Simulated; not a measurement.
# Optical response of a layer of WS2 (model structure), part 2 of 2

A sheet has no bulk dielectric constant, so the results for WS2 (model structure) are given per area. The cell was made here by substitution or stacking, whether or not such a phase is known.

DFT, PBE, plane-wave PAW, default files, scalar-relativistic, independent-particle optical response without local fields.

So far. Step 3 (Ground state and bands): There is a gap, 1.80 eV on the path, so no carriers' term is needed. The cell is left with forces up to 0.02 eV/Å after its relaxation.

### 4. Spectrum

With the density converged, the vertical transitions are summed over the zone.

This step: DFT, PBE, plane-wave PAW, default files, scalar-relativistic, independent-particle optical response without local fields.

Input file input.yaml:

```yaml
crystal:
  lattice:
    - [3.1883564018, -2.9e-09, 0.0]
    - [1.5941782034, 2.7611976389, 0.0]
    - [0.0, 0.0, 18.14]
  atoms:
    - { symbol: W, position: [0.6666666667, 0.6666666667, 0.5000003343] }
    - { symbol: S, position: [0.0, 0.0, 0.4134561633] }
    - { symbol: S, position: [0.0, 0.0, 0.5865438367] }
kpoints:
  mp_grid: { grid: [10, 10, 1] }
scf:
  occupations: { method: fixed }
hamiltonian:
  xc: pbe
  pseudopotentials: { kind: paw }
output:
  optics:
    e_range: [0, 15]
    de: 0.05
    sigma: 0.1
    nscf_kmesh: { grid: [18, 18, 1] }
    bands: { spectra_wanted_up_to: 15 }
```

The run is started by

```
dft run input.yaml --threads 4 --pin off --max-ram 8192MiB --backend cpu --events-out ev --progress --plain --runs-dir out
```

Numbers of over 12 decimals in the logs are rounded to 6 here.

What it wrote:

```text
[...]
Crystal: 3 atoms, lattice volume = 159.699 Å³
Basis set: ecut = 420 eV, 3145 PW (Γ)
Bands: 17, of which v1, the nominal top of the filled ones, is band 13 counted from 1 (12 counted from 0)
Symmetry: 12 space group operations
[...]
k-points: 14 of 100 (time reversal used)
[...]
SCF iter   1: F=—  HF=-12191.431161 eV  |F-HF|=—  |Δ(HF+E_count)|=         —  Δρ=3.30e-3  dr2=2.13e-2  ethr=1.77e-3  ⟨swp⟩=6.1  Hψ=1260  notcnv=0  defer=22
[...]
SCF iter   9: F=-12191.437239 eV  HF=-12191.437239 eV  |F-HF|=0.00e0  |Δ(HF+E_count)|=  2.84e-10  Δρ=6.02e-8  dr2=7.54e-12  ethr=1.00e-12  ⟨swp⟩=6.1  Hψ=1378  notcnv=0
SCF 1 converged in 9 iterations: F = -12191.437239 eV  dr2 = 7.54e-12
[...]
output.optics: what the bands over the 49 summed would add to eps1, eps2 and the energy-loss function is held between a lower and an upper bound (8 Lanczos steps). eps1, eps2 and their loss function (loss_summed_bands) are given on every row as the summed bands alone make them. Along an axis, on a row where the two bounds hold the loss function to about 1 % of the greater of itself and 0.5 % of |1/eps|, its cell (loss_completed) is given, with the completed eps1 and eps2 that it is formed of (a cell that is left empty reads nan in the table and null in the record). The two bounds hold it so along every axis on all 301 rows up to 15.000 eV. [rest of the remark cut]
SCF converged after 9 iterations
Free energy (F): -12191.437239 eV
[...]
Internal energy: -12191.437239 eV  (E = F + TS)
E sigma→0 (E₀):  -12191.437239 eV
Fermi energy:    -0.145521 eV
[...]
--- Band table (eV; the first three rows and the last of 14) ---
  k-point 0: bands = [... 9 lower, -2.2057, -1.7366, -1.7366, -0.1455, 2.7568, 2.7568, 2.9092, 2.9092]
  k-point 1: bands = [... 9 lower, -2.7347, -1.9852, -1.4962, -0.2365, 2.5451, 2.6368, 2.7689, 3.0523]
  k-point 2: bands = [... 9 lower, -2.5172, -2.3847, -1.5905, -0.6524, 2.1792, 2.5069, 2.7805, 3.6674]
  k-point 13: bands = [... 9 lower, -3.9256, -3.4124, -2.3757, -0.2678, 1.8836, 3.2696, 3.7341, 5.2682]
```

The job ended after 7.4 s (4 threads of AMD EPYC 9R45, shared host; peak memory 1 GiB; 28 s of CPU time).

This step gave:

| Quantity | Value |
| --- | --- |
| static polarisability along x | 6.594 Å |
| onset (0.5 % absorbance, or the direct gap if higher) | 1.803 eV |
| strongest absorbance peak | 3.045 eV |
| peak absorbance | 25.03 % |
| least direct gap on the mesh | 1.803 eV |
| bands summed | 49 |
| spectra valid up to | 20.32 eV |
| program's estimate of the k-sum error in Im epsilon | 0.08 % |
| electrons in the f-sum | 21.11 |

The absorbance of the free sheet, E ∥ x or y has structure finer than the step of the table below, so its rows give means over 0.5 eV, whole bins alone (the curve runs from 0 to 15 eV). Peaks (eV: height): 3.05: 25.0, 4.10: 19.0, 5.70: 18.0, 6.60: 18.6, 7.35: 17.1, 10.25: 14.6, 11.30: 16.5.

Table of absorbance of the free sheet, E ∥ x or y by photon energy; means over each step:

photon energy (eV), absorbance of the free sheet, E ∥ x or y (%) and a bar from the least value:
```
      1.0        0.0 
      1.5        0.1 
      2.0        3.7 #####
      2.5        7.1 ##########
      3.0       20.6 ##############################
      3.5       12.6 ##################
      4.0       14.5 #####################
      4.5       16.8 ########################
      5.0       16.2 ########################
      5.5       15.7 #######################
      6.0       14.8 ######################
      6.5       15.6 #######################
      7.0       14.5 #####################
      7.5       12.2 ##################
      8.0        9.6 ##############
      8.5       11.5 #################
      9.0        8.8 #############
      9.5       10.6 ###############
     10.0       12.7 ##################
     10.5       11.7 #################
     11.0       13.6 ####################
     11.5       12.9 ###################
     12.0       11.4 #################
     12.5       10.9 ################
     13.0       10.9 ################
     13.5        8.4 ############
     14.0        8.9 #############
     14.5        7.0 ##########
```

The Im polarisability per area, E ∥ x or y has structure finer than the step of the table below, so its rows give means over 0.5 eV, whole bins alone (the curve runs from 0 to 15 eV). Peaks (eV: height): 3.05: 17.7, 4.10: 9.12.

Im polarisability per area, E ∥ x or y against photon energy; means over each step:

```csv
photon energy (eV),"Im polarisability per area, E ∥ x or y (Å)"
1.0,0
1.5,0.0792
2.0,3.01
2.5,4.90
3.0,14.0
3.5,6.59
4.0,6.79
4.5,7.11
5.0,6.15
5.5,5.36
6.0,4.58
6.5,4.53
7.0,3.86
7.5,3.02
8.0,2.09
8.5,2.41
9.0,1.68
9.5,1.97
10.0,2.29
10.5,2.00
11.0,2.27
11.5,2.06
12.0,1.70
12.5,1.55
13.0,1.48
13.5,1.08
14.0,1.10
14.5,0.816
```

Table of Re polarisability per area, E ∥ x or y by photon energy:

```csv
photon energy (eV),"Re polarisability per area, E ∥ x or y (Å)"
0.0,6.59
0.5,6.73
1.0,7.23
1.5,8.54
2.0,9.38
2.5,12.0
3.0,7.69
3.5,0.327
4.0,5.08
4.5,1.50
5.0,-0.924
5.5,0.0996
6.0,-0.969
6.5,0.249
7.0,-2.02
7.5,-3.19
8.0,-1.17
8.5,-1.11
9.0,-0.764
9.5,-0.417
10.0,-0.455
10.5,-0.995
11.0,-0.553
11.5,-1.83
12.0,-0.887
12.5,-1.46
13.0,-1.38
13.5,-1.53
14.0,-1.36
14.5,-1.34
15.0,-1.14
```

### 5. Static response with local fields

Perturbation theory gives the static response with local fields and the functional's kernel, and it needs no empty bands.

This step: DFT, PBE, plane-wave PAW, default files, scalar-relativistic, static field response by perturbation theory with local fields.

input.yaml, the sections that differ from step 4:

```yaml
crystal:
  lattice:
    - [3.1883564018, -2.9e-09, 0.0]
    - [1.5941782034, 2.7611976389, 0.0]
    - [0.0, 0.0, 18.14]
  atoms:
    - { symbol: W, position: [0.6666666667, 0.6666666667, 0.5000003343] }
    - { symbol: S, position: [0.0, 0.0, 0.4134561633] }
    - { symbol: S, position: [0.0, 0.0, 0.5865438367] }
  periodic: [true, true, false]
dielectric: {}
# kpoints, scf, hamiltonian: as in step 4
# output: removed
```

What it wrote:

```text
[...]
Warning: crystal.symmetry: narrowed to the stabiliser of the run's FFT grids — unitary ops 12 → 6. A dielectric: run reduces its k-points by its symmetry operations and, unless it solves one direction alone, fills in the field directions that it does not solve by them, which is exact only for operations that map its FFT grids onto themselves: under any other, a row that it fills in would bear another direction's share of the grids' error, or an atom's Born charges a like atom's. Excluded: 6 operations. The run can therefore solve more perturbations, solve them on more k-points, or both, and cost more. [rest of the remark cut]
[...]
Crystal: 3 atoms, lattice volume = 264.811 Å³
Basis set: ecut = 420 eV, 5249 PW (Γ), exchange–correlation on 48×48×432 points (8 copies of the dense FFT grid, shifted against one another)
Bands: 17, of which v1, the nominal top of the filled ones, is band 13 counted from 1 (12 counted from 0)
Symmetry: 12 space group operations
k-points: 31 of 100 (irreducible under 2 space group operations, time reversal used)
[...]
SCF iter   1: F=—  HF=-12191.429777 eV  |F-HF|=—  |Δ(HF+E_count)|=         —  Δρ=2.55e-3  dr2=2.09e-2  ethr=1.77e-3  ⟨swp⟩=8.0  Hψ=3623  notcnv=0  defer=56
[...]
SCF iter   9: F=-12191.437038 eV  HF=-12191.437038 eV  |F-HF|=2.29e-10  |Δ(HF+E_count)|=   6.25e-9  Δρ=6.01e-8  dr2=4.11e-12  ethr=1.00e-12  ⟨swp⟩=12.5  Hψ=3506  notcnv=0
SCF 1 converged in 9 iterations: F = -12191.437038 eV  dr2 = 4.11e-12
[...]
DFPT response loops at Γ: preconditioner auto → none (the input reference at scf.mixing.eps_inf says where Resta's filter doesn't serve); β = 0.50; Broyden in place of MSR1
── the response to a field inside a basis, on 12×12×1 k-points: an SCF that follows is theirs, and a resumed run solves both again ──
Bands: 14, of which v1, the nominal top of the filled ones, is band 13 counted from 1 (12 counted from 0)
k-points: 42
[...]
Eigensolver: Dense (42 Hₖ)
SCF iter   1: F=—  HF=-12191.430403 eV  |F-HF|=—  |Δ(HF+E_count)|=         —  Δρ=8.61e-5  dr2=3.78e-6  ethr=1.00e-1
[...]
SCF iter   4: F=-12191.430407 eV  HF=-12191.430407 eV  |F-HF|=1.14e-9  |Δ(HF+E_count)|=   1.37e-6  Δρ=2.14e-6  dr2=4.72e-9  ethr=4.42e-9
SCF 1 converged in 4 iterations: F = -12191.430407 eV  dr2 = 4.72e-9
[...]
SCF converged after 9 iterations
Free energy (F): -12191.437038 eV
[...]
Internal energy: -12191.437038 eV  (E = F + TS)
E sigma→0 (E₀):  -12191.437038 eV
Fermi energy:    -5.751630 eV
[...]
--- Band table (eV; the first three rows and the last of 31) ---
  k-point 0: bands = [... 9 lower, -7.8119, -7.3427, -7.3427, -5.7516, -2.8493, -2.8493, -2.6969, -2.6969]
  k-point 1: bands = [... 9 lower, -8.3408, -7.5913, -7.1023, -5.8426, -3.0610, -2.9693, -2.8372, -2.5538]
  k-point 2: bands = [... 9 lower, -8.1233, -7.9908, -7.1966, -6.2585, -3.4269, -3.0992, -2.8256, -1.9387]
  k-point 30: bands = [... 9 lower, -9.2194, -8.8024, -7.6488, -6.3192, -3.2563, -2.4627, -2.2120, -0.7514]
--- Dielectric response (ions clamped): 3 representative field directions + reference, inside a basis on a mesh of 144 k-points (Σ response iterations 15) ---
  ε∞ (high-frequency dielectric tensor):
        3.620832     0.000000     0.000000
       -0.000000     3.620832     0.000000
        0.000000     0.000000     1.169167
  α∞ (the layer's polarisability for a field applied outside it; Å, Gaussian; ε∞ is over the cell's 30.080 Å):
        6.273381     0.000000     0.000000
       -0.000000     6.273381     0.000000
        0.000000     0.000000     0.404929
  Born effective charges Z* (e; rows j = field, columns β = displacement):
    site 0:
        -0.49812    0.00000    0.00000
         0.00000   -0.49812    0.00000
        -0.00000    0.00000   -0.04915
    site 1:
         0.24906   -0.00000    0.00000
        -0.00000    0.24906    0.00000
         0.00000    0.00000    0.02457
    site 2:
         0.24906   -0.00000   -0.00000
        -0.00000    0.24906   -0.00000
        -0.00000   -0.00000    0.02457
  Z* charge neutrality: 5.153e-4 e pre-enforcement
  solved inside a basis spanned on kpoints, on 12×12×1 k-points transformed towards the longest dipole: ε∞ is read to err by 1.1e-2, Z* by 1.5e-2 e (field_mesh: kpoints solves on kpoints); Z* is corrected for what the basis lacks
```

Wall time 11 s (4 threads); peak memory 1.1 GiB; 41 s of CPU time.

This step gave:

| Quantity | Value |
| --- | --- |
| static polarisability along x | 6.273 Å |

Polarisability per area with local fields (Å):

```
6.27 0.00 0.00
0.00 6.27 0.00
0.00 0.00 0.40
```

Diagonal elements. Born, by row:

```csv
atom,Z*xx (e),Z*yy (e),Z*zz (e)
W1,-0.498,-0.498,-0.049
S2,0.249,0.249,0.025
S3,0.249,0.249,0.025
```

The principal values of the polarisability per area with local fields are 0.40, 6.27 and 6.27 Å.

### 6. Summary of results

| Item | Value |
| --- | --- |
| gap on the path | 1.80 eV |
| least direct gap on the path | 1.80 eV |
| static polarisability along x | 6.59 Å |
| onset (0.5 % absorbance, or the direct gap if higher) | 1.80 eV |
| strongest absorbance peak | 3.05 eV |
| peak absorbance | 25.0 % |
| static polarisability along x (static response with local fields) | 6.27 Å |

What this shows: At this level (PBE, independent particles) the WS2 sheet has a static in-plane polarisability of 6.59 Å (6.27 Å with local fields) and absorbs 4.1 % of green light at normal incidence. The gap on the path is direct, 1.80 eV. Lines 0.1 eV wide carry a tail of absorption under the direct gap, past the threshold already at 1.71 eV. In the base run the highest peak of the absorbance is 25.0 % of normally incident light, at 3.05 eV (E ∥ x, up to 15 eV). With local fields and the functional's kernel the static response is 6.27 against 6.59 for independent particles (-5 %). In the base spectrum excitons and phonon-assisted transitions are missing, and so are local fields; PBE gaps are as a rule too small, which pulls the onset down and the polarisability up. In the base run ε includes the program's bounded estimate of what the bands above those summed add. Spin-orbit coupling is left out although heavy atoms are present. In the base run the cell is 18.1 Å high, and the in-plane polarisability is (ε − 1) times that height over 4π; a run in another cell uses its own height.

[Logs are printed without paths, hosts, clocks, repeated set-up lines and the standing remarks that a program may print on its own settings, such as how far it seeks lower states.]

[Hosts, paths, dates, database ids (printed as entryN), source tags and the programs' standing remarks are cut or masked in the printed files.]
